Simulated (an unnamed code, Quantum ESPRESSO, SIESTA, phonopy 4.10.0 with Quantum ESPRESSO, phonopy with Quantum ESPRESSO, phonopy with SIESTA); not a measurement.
**CsCaH3 (Pm-3m): modes at Γ in several programs**

Aim: the zone-centre modes of CsCaH3 (Pm-3m) from the forces on displaced atoms, in more than one program.

Main program and level: Quantum ESPRESSO 7.5; DFT LDA, scalar-relativistic, plane waves, JTH PAW pseudopotentials (first level).

## Step 1: Set-up

It takes space group Pm-3m (No. 221, cubic). The conventional cell has a = 4.621 Å, b = 4.621 Å, c = 4.621 Å, α = 90.00°, β = 90.00°, γ = 90.00°. Cs has 12 H at 3.27 Å nearest. Nearest to Ca lie 6 H at 2.31 Å. H has 2 Ca at 2.31 Å and 8 H at 3.27 Å and 4 Cs at 3.27 Å nearest. Farther neighbours are not listed.

## Step 2: A probe with smearing

A cheap run with smearing and empty bands tells whether the crystal has a gap, which sets the smearing width and the k meshes later on.

This step: DFT LDA, scalar-relativistic, plane waves, PAW; PAW set soft_1 (unnamed code).

File input.yaml:

```yaml
crystal:
  lattice:
    - [4.621186, 0.0, 0.0]
    - [0.0, 4.621186, 0.0]
    - [0.0, 0.0, 4.621186]
  atoms:
    - { symbol: Cs, position: [0.0, 0.0, 0.0] }
    - { symbol: Ca, position: [0.5, 0.5, 0.5] }
    - { symbol: H, position: [0.5, 0.0, 0.5] }
    - { symbol: H, position: [0.0, 0.5, 0.5] }
    - { symbol: H, position: [0.5, 0.5, 0.0] }
kpoints:
  mp_grid: { grid: [4, 4, 4] }
hamiltonian:
  xc: lda
  pseudopotentials: { kind: paw, paw: { folder: soft_1 }, xc_functional: pbe }
scf:
  occupations: { method: gaussian, width: 0.1 }
output:
  forces: true
  stress: true
  eigenvalues: true
```

On the command line:

```bash
> dft run input.yaml --threads 4 --pin off --max-ram 9216MiB --backend cpu --events-out ev --progress --plain --runs-dir out
```

Numbers of over 12 decimals in the logs are rounded to 6 here.

The program printed:

```text
Engine: dft, aarch64-unknown-linux-gnu
Pseudopotentials: kind: paw
Pseudopotential: Cs, paw, valence charge 9, recommended cutoff 420 eV (normal), soft_1/Cs.paw
Pseudopotential: Ca, paw, valence charge 10, recommended cutoff 420 eV (normal), soft_1/Ca.paw
Pseudopotential: H, paw, valence charge 1, recommended cutoff 420 eV (normal), soft_1/H.paw
Functional definition: SPW92
  exchange = slater_x
  correlation = pw_c
Crystal: 5 atoms, lattice volume = 98.687 Å³
Basis set: ecut = 420 eV, 1935 PW (Γ)
Bands: 16, of which v1, the nominal top of the filled ones, is band 11 counted from 1 (10 counted from 0)
Symmetry: 48 space group operations
Space group: Pm-3m (ITA 221), of the structure as read, at distance tolerance 4.6e-5 Å
k-points: 10 of 64
Non-local potential: Cs, projectors of the file, l = 0: 3, l = 1: 2, l = 2: 2, l = 3: 2
Non-local potential: Ca, projectors of the file, l = 0: 3, l = 1: 2, l = 2: 2
[...]
Σ components = -7326.657950   (vs F -7326.657950, Δ=0.00e0)
--- Forces (eV/Å), atoms counted from 1 ---
  atom   1  Cs    -0.00000000    -0.00000000    -0.00000000
  atom   2  Ca     0.00000000     0.00000000    -0.00000000
  atom   3  H      0.00000000    -0.00000000    -0.00000000
  atom   4  H      0.00000000    -0.00000000     0.00000000
  atom   5  H      0.00000000    -0.00000000     0.00000000
  max |Σ_I F_I| component: 2.43e-30 eV/Å
--- Stress (GPa, compression-positive) ---
       -2.365142       0.000000       0.000000
        0.000000      -2.365142       0.000000
       -0.000000      -0.000000      -2.365142
  P = ⅓ Tr σ = -2.3651 GPa (-23.651 kbar)
--- Band table (eV; the first three rows and the last of 10) ---
  k-point 0: bands = [... 7 lower, -4.0464, 0.0016, 2.1404, 2.1404, 8.1743, 8.1743, 8.1743, 9.1224]
  k-point 1: bands = [... 7 lower, -4.0293, 0.5966, 2.2649, 2.2686, 7.9976, 7.9976, 8.2023, 8.3300]
  k-point 2: bands = [... 7 lower, -4.0120, 1.5733, 1.9238, 2.4126, 7.5127, 7.9482, 7.9482, 8.2013]
  k-point 9: bands = [... 7 lower, -4.3466, 2.2055, 2.2055, 2.2055, 7.2694, 7.2694, 7.2694, 7.5734]
[key lines of the parts left out:]
SCF converged after 7 iterations
Free energy (F): -7326.657950 eV
Fermi energy:    4.214875 eV
```

The job ended after 0.53 s (4 threads of Arm Neoverse V1, shared host; peak memory 0.32 GiB).

Worked out from the results:

| Property | Result |
| --- | --- |
| pressure | -2.365 GPa |
| gap on the k-mesh | 2.809 eV |
| volume per atom | 19.74 Å³ |

A gap of 2.8 eV opens on this mesh, so the crystal is taken as an insulator; the start stands at -2.4 GPa.

## Step 3: The level's own cell, Quantum ESPRESSO LDA

A level has its own equilibrium cell, which is sought here; levels that aren't relaxed below take the first one's cell. Plane waves with JTH PAW potentials: the basis doesn't move with the atoms and converges with the cutoff.

This step: DFT LDA, scalar-relativistic, plane waves, JTH PAW pseudopotentials (Quantum ESPRESSO 7.5).

File relax.py:

```python
import os
import numpy as np
from ase.io import read, write
from ase.calculators.espresso import Espresso, EspressoProfile
from ase.constraints import FixSymmetry
from ase.optimize import BFGS
from ase.filters import FrechetCellFilter

def calculator(label):
    return Espresso(profile=EspressoProfile(command='mpirun -n 4 pw.x -nk 4', pseudo_dir=os.path.abspath('pseudo')), directory=label,
                    pseudopotentials={'Cs': 'Cs.upf', 'Ca': 'Ca.upf', 'H': 'H.upf'}, kpts=(4, 4, 4),
                    input_data=dict(ecutwfc=54.0, ecutrho=270.0, occupations='smearing', smearing='gaussian', degauss=0.002, conv_thr=1e-10,
                                    mixing_beta=0.7, electron_maxstep=200, tprnfor=True, tstress=True, disk_io='none'))

atoms = read('POSCAR')
atoms.set_constraint(FixSymmetry(atoms, symprec=1e-3))
atoms.calc = calculator('relax')
opt = BFGS(FrechetCellFilter(atoms), trajectory='relax.traj')
if not opt.run(fmax=0.002, steps=80):
    raise RuntimeError('relaxation not converged')
print('cell', atoms.cell.cellpar().round(4), 'volume per atom', round(atoms.get_volume() / len(atoms), 4))
```

File POSCAR:

```
Cs Ca H 
 1.0000000000000000
     4.6211859999999998    0.0000000000000000    0.0000000000000000
     0.0000000000000000    4.6211859999999998    0.0000000000000000
     0.0000000000000000    0.0000000000000000    4.6211859999999998
 Cs  Ca  H  
   1   1   3
Direct
  0.0000000000000000  0.0000000000000000  0.0000000000000000
  0.5000000000000000  0.5000000000000000  0.5000000000000000
  0.5000000000000000  0.0000000000000000  0.5000000000000000
  0.0000000000000000  0.5000000000000000  0.5000000000000000
  0.5000000000000000  0.5000000000000000  0.0000000000000000
```

On the command line:

```bash
> python relax.py
```

The program printed:

```text
[clock times left out]
Step          Energy          fmax
BFGS:    0    -7309.671801        0.296676
BFGS:    1    -7309.675347        0.289759
BFGS:    2    -7309.741120        0.024488
BFGS:    3    -7309.742136        0.002294
BFGS:    4    -7309.742085        0.000016
cell [ 4.4675  4.4675  4.4675 90.     90.     90.    ] volume per atom 17.8329
```

The steps of the relaxation:

| step | energy less that of the first step (eV) | volume (Å³) |
| --- | --- | --- |
| 1 | 0.0000 | 98.69 |
| 2 | -0.0035 | 98.44 |
| 3 | -0.0693 | 88.49 |
| 4 | -0.0703 | 89.23 |
| 5 | -0.0703 | 89.16 |

| conventional cell, symmetrised | before | after | change |
| --- | --- | --- | --- |
| a (Å) | 4.621 | 4.467 | -3.3 % |
| b (Å) | 4.621 | 4.467 | -3.3 % |
| c (Å) | 4.621 | 4.467 | -3.3 % |
| volume (Å³/atom) | 19.74 | 17.83 | -9.6 % |

Final coordinates:

```xyz
5
Lattice="4.4675 0.0000 0.0000 0.0000 4.4675 0.0000 0.0000 0.0000 4.4675" Properties=species:S:1:pos:R:3 pbc="T T T"
Cs    0.0000    0.0000    0.0000
Ca    2.2337    2.2337    2.2337
H     2.2337    0.0000    2.2337
H     0.0000    2.2337    2.2337
H     2.2337    2.2337    0.0000
```

Numbers from this step:

- volume per atom: 17.83 Å³

The cutoff is raised for this step, since the stress converges more slowly than the forces and a low one would shrink the cell.

## Step 4: Displaced cells, Quantum ESPRESSO LDA (own cell)

At the zone centre all cells move alike, so single atoms of the unit cell are moved, by 0.02 Å along the few directions that symmetry leaves unlike.

File forces.py:

```python
import os
import numpy as np
from ase.io import read, write
from ase.calculators.espresso import Espresso, EspressoProfile
from glob import glob

def calculator(label):
    return Espresso(profile=EspressoProfile(command='mpirun -n 4 pw.x -nk 4', pseudo_dir=os.path.abspath('pseudo')), directory=label,
                    pseudopotentials={'Cs': 'Cs.upf', 'Ca': 'Ca.upf', 'H': 'H.upf'}, kpts=(4, 4, 4),
                    input_data=dict(ecutwfc=40.0, ecutrho=200.0, occupations='smearing', smearing='gaussian', degauss=0.002, conv_thr=1e-10,
                                    mixing_beta=0.7, electron_maxstep=200, tprnfor=True, tstress=False, disk_io='none'))

forces = []
for name in sorted(glob('POSCAR-*')):
    atoms = read(name, format='vasp')
    atoms.calc = calculator(name.replace('POSCAR', 'disp'))
    forces.append(atoms.get_forces())
    print(name, 'energy', round(atoms.get_potential_energy(), 6), 'eV  largest force', round(float(abs(forces[-1]).max()), 5), 'eV/A', flush=True)
np.save('forces.npy', np.array(forces))
```

File POSCAR:

```
Cs Ca H 
 1.0000000000000000
     4.4674916000000016    0.0000000000000000    0.0000000000000000
     0.0000000000000000    4.4674916000000016    0.0000000000000000
     0.0000000000000000    0.0000000000000000    4.4674916000000016
 Cs  Ca  H  
   1   1   3
Direct
  0.0000000000000000  0.0000000000000000  0.0000000000000000
  0.4999999999999999  0.4999999999999999  0.4999999999999999
  0.4999999999999999  0.0000000000000000  0.4999999999999999
  0.0000000000000000  0.4999999999999999  0.4999999999999999
  0.4999999999999999  0.4999999999999999  0.0000000000000000
```

File displace.py:

```python
import phonopy
from phonopy.interface.calculator import read_crystal_structure, write_supercells_with_displacements

cell, info = read_crystal_structure('POSCAR', interface_mode='vasp')
ph = phonopy.Phonopy(cell, supercell_matrix=[1, 1, 1], primitive_matrix='P')
ph.generate_displacements(distance=0.02)
write_supercells_with_displacements('vasp', ph.supercell, ph.supercells_with_displacements)
ph.save('phonopy_disp.yaml')
print(len(ph.supercells_with_displacements), 'displaced supercells of', len(ph.supercell), 'atoms')
```

On the command line:

```bash
> python displace.py
> python forces.py
```

The program printed:

```text
POSCAR-001 energy -7309.680047 eV  largest force 0.03779 eV/A
POSCAR-002 energy -7309.67936 eV  largest force 0.10651 eV/A
POSCAR-003 energy -7309.679903 eV  largest force 0.06321 eV/A
```

Hardware: 4 MPI ranks.

The largest force components lie between 0.038 and 0.11 eV/Å. The forces are taken at 40 Ry, well under the cutoff of the relaxation, so they carry a larger basis error.

## Step 5: From forces to phonons, Quantum ESPRESSO LDA (own cell)

Forces over shifts give the constants, symmetry fills in the rest, and the drift of the forces is removed so that the acoustic modes vanish at Γ.

File phonons.py:

```python
import numpy as np
import phonopy

ph = phonopy.load('phonopy_disp.yaml', produce_fc=False, is_nac=False)
f = np.load('forces.npy')
ph.forces = f - f.mean(axis=1, keepdims=True)
ph.produce_force_constants()
ph.symmetrize_force_constants()
ph.run_qpoints([[0, 0, 0]])
print('THz', np.round(ph.qpoints.frequencies[0], 3))
ph.set_irreps([0, 0, 0], degeneracy_tolerance=0.05)
ph.show_irreps()
```

On the command line:

```bash
> python phonons.py
```

The program printed:

```text
THz [-0.    -0.     0.     3.54   3.54   3.54  13.098 13.098 13.098 13.949
 13.949 13.949 33.29  33.29  33.29 ]

-------------------------------
  Irreducible representations
-------------------------------
q-point: [0. 0. 0.]
Point group: m-3m
Point group at q-point: m-3m

Original rotation matrices:

     1         2         3         4         5         6
 --------  --------  --------  --------  --------  --------
  1  0  0  -1  0  0   0 -1  0   0  1  0  -1  0  0   1  0  0
  0  1  0   0 -1  0   1  0  0  -1  0  0   0 -1  0   0  1  0
  0  0  1   0  0 -1   0  0  1   0  0 -1   0  0  1   0  0 -1

     7         8         9        10        11        12
 --------  --------  --------  --------  --------  --------
  0  1  0   0 -1  0   1  0  0  -1  0  0   0 -1  0   0  1  0
 -1  0  0   1  0  0   0 -1  0   0  1  0  -1  0  0   1  0  0
  0  0  1   0  0 -1   0  0 -1   0  0  1   0  0 -1   0  0  1

    13        14        15        16        17        18
 --------  --------  --------  --------  --------  --------
 -1  0  0   1  0  0   0  1  0   0 -1  0   0  0  1   0  0 -1
  0  1  0   0 -1  0   1  0  0  -1  0  0   1  0  0  -1  0  0
  0  0 -1   0  0  1   0  0 -1   0  0  1   0  1  0   0 -1  0

    19        20        21        22        23        24
 --------  --------  --------  --------  --------  --------
  0  0  1   0  0 -1   0  0  1   0  0 -1   0  0  1   0  0 -1
  0 -1  0   0  1  0  -1  0  0   1  0  0   0  1  0   0 -1  0
  1  0  0  -1  0  0   0 -1  0   0  1  0  -1  0  0   1  0  0

    25        26        27        28        29        30
 --------  --------  --------  --------  --------  --------
  0  0 -1   0  0  1   0  0 -1   0  0  1   0  0 -1   0  0  1
  1  0  0  -1  0  0   0 -1  0   0  1  0  -1  0  0   1  0  0
  0 -1  0   0  1  0  -1  0  0   1  0  0   0  1  0   0 -1  0

    31        32        33        34        35        36
 --------  --------  --------  --------  --------  --------
  0  0 -1   0  0  1   0  1  0   0 -1  0   1  0  0  -1  0  0
[...]
37        38        39        40        41        42
 --------  --------  --------  --------  --------  --------
[...]
43        44        45        46        47        48
 --------  --------  --------  --------  --------  --------
[...]
Transformation matrix:

 1.000  0.000  0.000
 0.000  1.000  0.000
 0.000  0.000  1.000

Rotation matrices after transformation matrix:

     E         i        C4        S4       C4^2       sgh
 --------  --------  --------  --------  --------  --------
[...]
C4        S4       C4^2       sgh       C2        sgd
 --------  --------  --------  --------  --------  --------
[...]
C4^2       sgh       C2        sgd       C3        S6
 --------  --------  --------  --------  --------  --------
[...]
C2        sgd       C3        S6        C4        S4
 --------  --------  --------  --------  --------  --------
[...]
C3        S6        C2        sgd       C3        S6
 --------  --------  --------  --------  --------  --------
[...]
C4        S4        C3        S6        C4        S4
 --------  --------  --------  --------  --------  --------
[...]
0  1  0   0 -1  0   0  0  1   0  0 -1   0  0  1   0  0 -1
  1  0  0  -1  0  0   1  0  0  -1  0  0   0 -1  0   0  1  0

    C3        S6        C2        sgd       C3        S6
 --------  --------  --------  --------  --------  --------
  0 -1  0   0  1  0  -1  0  0   1  0  0   0 -1  0   0  1  0
  0  0  1   0  0 -1   0  0  1   0  0 -1   0  0 -1   0  0  1
 -1  0  0   1  0  0   0  1  0   0 -1  0   1  0  0  -1  0  0

    C2        sgd       C3        S6        C4        S4
 --------  --------  --------  --------  --------  --------
 -1  0  0   1  0  0   0  1  0   0 -1  0   1  0  0  -1  0  0
  0  0 -1   0  0  1   0  0 -1   0  0  1   0  0 -1   0  0  1
  0 -1  0   0  1  0  -1  0  0   1  0  0   0  1  0   0 -1  0

Character table:

  1 (  -0.000): T1u
    ( 3,   0.0) ( 3, 180.0) ( 1,   0.0) ( 1, 180.0) ( 1, 180.0) ( 1,   0.0)
    ( 1,   0.0) ( 1, 180.0) ( 1, 180.0) ( 1,   0.0) ( 1, 180.0) ( 1,   0.0)
    ( 1, 180.0) ( 1,   0.0) ( 1, 180.0) ( 1,   0.0) ( 0,   0.0) ( 0,   0.0)
    ( 1, 180.0) ( 1,   0.0) ( 0,   0.0) ( 0,   0.0) ( 1,   0.0) ( 1, 180.0)
    ( 0,   0.0) ( 0,   0.0) ( 1, 180.0) ( 1,   0.0) ( 0,   0.0) ( 0,   0.0)
    ( 1,   0.0) ( 1, 180.0) ( 0,   0.0) ( 0,   0.0) ( 1,   0.0) ( 1, 180.0)
    ( 0,   0.0) ( 0,   0.0) ( 1, 180.0) ( 1,   0.0) ( 0,   0.0) ( 0,   0.0)
    ( 1, 180.0) ( 1,   0.0) ( 0,   0.0) ( 0,   0.0) ( 1,   0.0) ( 1, 180.0)

  4 (   3.540): T1u
    ( 3,   0.0) ( 3, 180.0) ( 1,   0.0) ( 1, 180.0) ( 1, 180.0) ( 1,   0.0)
    ( 1,   0.0) ( 1, 180.0) ( 1, 180.0) ( 1,   0.0) ( 1, 180.0) ( 1,   0.0)
    ( 1, 180.0) ( 1,   0.0) ( 1, 180.0) ( 1,   0.0) ( 0,   0.0) ( 0,   0.0)
    ( 1, 180.0) ( 1,   0.0) ( 0,   0.0) ( 0,   0.0) ( 1,   0.0) ( 1, 180.0)
    ( 0,   0.0) ( 0,   0.0) ( 1, 180.0) ( 1,   0.0) ( 0,   0.0) ( 0,   0.0)
    ( 1,   0.0) ( 1, 180.0) ( 0,   0.0) ( 0,   0.0) ( 1,   0.0) ( 1, 180.0)
    ( 0,   0.0) ( 0,   0.0) ( 1, 180.0) ( 1,   0.0) ( 0,   0.0) ( 0,   0.0)
    ( 1, 180.0) ( 1,   0.0) ( 0,   0.0) ( 0,   0.0) ( 1,   0.0) ( 1, 180.0)

  7 (  13.098): T2u
[...]
10 (  13.949): T1u
[...]
13 (  33.290): T1u
    ( 3,   0.0) ( 3, 180.0) ( 1,   0.0) ( 1, 180.0) ( 1, 180.0) ( 1,   0.0)
    ( 1,   0.0) ( 1, 180.0) ( 1, 180.0) ( 1,   0.0) ( 1, 180.0) ( 1,   0.0)
    ( 1, 180.0) ( 1,   0.0) ( 1, 180.0) ( 1,   0.0) ( 0,   0.0) ( 0,   0.0)
    ( 1, 180.0) ( 1,   0.0) ( 0,   0.0) ( 0,   0.0) ( 1,   0.0) ( 1, 180.0)
    ( 0,   0.0) ( 0,   0.0) ( 1, 180.0) ( 1,   0.0) ( 0,   0.0) ( 0,   0.0)
    ( 1,   0.0) ( 1, 180.0) ( 0,   0.0) ( 0,   0.0) ( 1,   0.0) ( 1, 180.0)
    ( 0,   0.0) ( 0,   0.0) ( 1, 180.0) ( 1,   0.0) ( 0,   0.0) ( 0,   0.0)
    ( 1, 180.0) ( 1,   0.0) ( 0,   0.0) ( 0,   0.0) ( 1,   0.0) ( 1, 180.0)
```

Numbers from this step:

| Item | Value |
| --- | --- |
| highest optical zone-centre mode (no LO-TO term) | 1110 cm⁻¹ |
| lowest optical zone-centre mode | 118.1 cm⁻¹ |

No LO-TO term; unit eigenvectors of the mass-weighted matrix. The modes at Γ (shares of kinetic energy by element, %):

| mode | frequency (cm⁻¹) | symmetry | Cs % | Ca % | H % |
| --- | --- | --- | --- | --- | --- |
| 1 | 0.0 | T1u | 76 | 23 | 2 |
| 2 | 0.0 | T1u | 76 | 23 | 2 |
| 3 | 0.0 | T1u | 76 | 23 | 2 |
| 4 | 118.1 | T1u | 24 | 73 | 2 |
| 5 | 118.1 | T1u | 24 | 73 | 2 |
| 6 | 118.1 | T1u | 24 | 73 | 2 |
| 7 | 436.9 | T2u | 0 | 0 | 100 |
| 8 | 436.9 | T2u | 0 | 0 | 100 |
| 9 | 436.9 | T2u | 0 | 0 | 100 |
| 10 | 465.3 | T1u | 0 | 2 | 98 |
| 11 | 465.3 | T1u | 0 | 2 | 98 |
| 12 | 465.3 | T1u | 0 | 2 | 98 |
| 13 | 1110.5 | T1u | 0 | 2 | 98 |
| 14 | 1110.5 | T1u | 0 | 2 | 98 |
| 15 | 1110.5 | T1u | 0 | 2 | 98 |

Displacements in mode 6 (118.1 cm⁻¹), the largest set to 1:
```
Cs1  0.00 -0.14 -0.32
Ca2  0.00  0.44  1.00
H3   0.00  0.39  0.51
H4   0.00  0.23  0.51
H5   0.00  0.23  0.87
```

Displacements in mode 7 (436.9 cm⁻¹), the largest set to 1:
```
Cs1  0.00  0.00  0.00
Ca2  0.00  0.00  0.00
H3  -1.00  0.00 -0.32
H4   0.00  0.51  0.32
H5   1.00 -0.51  0.00
```

The lowest optical mode at Γ lies at 118 cm⁻¹.

## Step 6: Relaxing the cell, SIESTA LDA DZP

A level has its own equilibrium cell, which is sought here; levels that aren't relaxed below take the first one's cell. Strictly confined atomic orbitals (DZP) keep the basis small; forces then carry an error of the basis and a ripple from the real-space grid.

This step: DFT LDA, numerical atomic orbitals (DZP), PseudoDojo norm-conserving pseudopotentials converted to PSML (SIESTA 5.4.2).

File relax.py:

```python
import os
import numpy as np
from ase.io import read, write
from ase.units import Rydberg
from ase.calculators.siesta import Siesta
from ase.calculators.siesta.parameters import Species
from ase.constraints import FixSymmetry
from ase.optimize import BFGS
from ase.filters import FrechetCellFilter

def calculator(label):
    return Siesta(label='siesta', directory=label, command='mpirun -n 4 siesta < PREFIX.fdf > PREFIX.out', xc='PW92', basis_set='DZP',
                  energy_shift=0.02 * Rydberg, mesh_cutoff=800 * Rydberg, spin='non-polarized', pseudo_path=os.path.abspath('pseudo'), symlink_pseudos=True,
                  species=[Species(symbol=e, basis_set='DZP', pseudopotential=e + '.psml') for e in ['Cs', 'Ca', 'H']],
                  fdf_arguments={'kgrid.MonkhorstPack': ['4 0 0 0.0', '0 4 0 0.0', '0 0 4 0.0'], 'SCF.DM.Tolerance': 1e-6, 'MaxSCFIterations': 200, 'SCF.MustConverge': True,
                                 'ElectronicTemperature': '0.01 eV', 'SCF.Mixer.Weight': 0.2, 'SCF.Mixer.History': 8, 'Diag.ParallelOverK': True,
                                 'Grid.CellSampling': ['0.5 0.5 0.0', '0.5 0.0 0.5', '0.0 0.5 0.5']})

atoms = read('POSCAR')
atoms.set_constraint(FixSymmetry(atoms, symprec=1e-3))
atoms.calc = calculator('relax')
opt = BFGS(FrechetCellFilter(atoms), trajectory='relax.traj')
if not opt.run(fmax=0.002, steps=80):
    raise RuntimeError('relaxation not converged')
print('cell', atoms.cell.cellpar().round(4), 'volume per atom', round(atoms.get_volume() / len(atoms), 4))
```

POSCAR is that of step 4.

On the command line:

```bash
> python relax.py
```

The program printed:

```text
[clock times left out]
Step          Energy          fmax
BFGS:    0    -1735.276862        0.137924
BFGS:    1    -1735.277662        0.133298
BFGS:    2    -1735.288942        0.002195
BFGS:    3    -1735.288944        0.000224
cell [ 4.5211  4.5211  4.5211 90.     90.     90.    ] volume per atom 18.4831
```

Step by step:

| step | energy less that of the first step (eV) | volume (Å³) |
| --- | --- | --- |
| 1 | 0.0000 | 89.16 |
| 2 | -0.0008 | 89.27 |
| 3 | -0.0121 | 92.36 |
| 4 | -0.0121 | 92.42 |

| conventional cell, symmetrised | before | after | change |
| --- | --- | --- | --- |
| a (Å) | 4.467 | 4.521 | +1.2 % |
| b (Å) | 4.467 | 4.521 | +1.2 % |
| c (Å) | 4.467 | 4.521 | +1.2 % |
| volume (Å³/atom) | 17.83 | 18.48 | +3.6 % |

The relaxed structure:

```cif
data_structure
_symmetry_space_group_name_H-M 'P 1'
_symmetry_Int_Tables_number 1
_cell_length_a 4.5211
_cell_length_b 4.5211
_cell_length_c 4.5211
_cell_angle_alpha 90.000
_cell_angle_beta 90.000
_cell_angle_gamma 90.000
_cell_volume 92.42
loop_
_atom_site_label
_atom_site_type_symbol
_atom_site_fract_x
_atom_site_fract_y
_atom_site_fract_z
_atom_site_occupancy
Cs1 Cs 0.00000 0.00000 0.00000 1
Ca2 Ca 0.50000 0.50000 0.50000 1
H3 H 0.50000 0.00000 0.50000 1
H4 H 0.00000 0.50000 0.50000 1
H5 H 0.50000 0.50000 0.00000 1
```

Worked out from the results:

```yaml
volume_per_atom: 18.48 Å³
```

Its volume is 3.6 % above that of the first level.

(Continued in part 2 of 2.)

[Host names and launcher messages were left out of these logs when they were recorded.]

[Logs are printed without paths, hosts, clocks, repeated set-up lines and the standing remarks that a program may print on its own settings, such as how far it seeks lower states.]

[Hosts, paths, dates, database ids (printed as entryN), source tags and the programs' standing remarks are cut or masked in the printed files.]
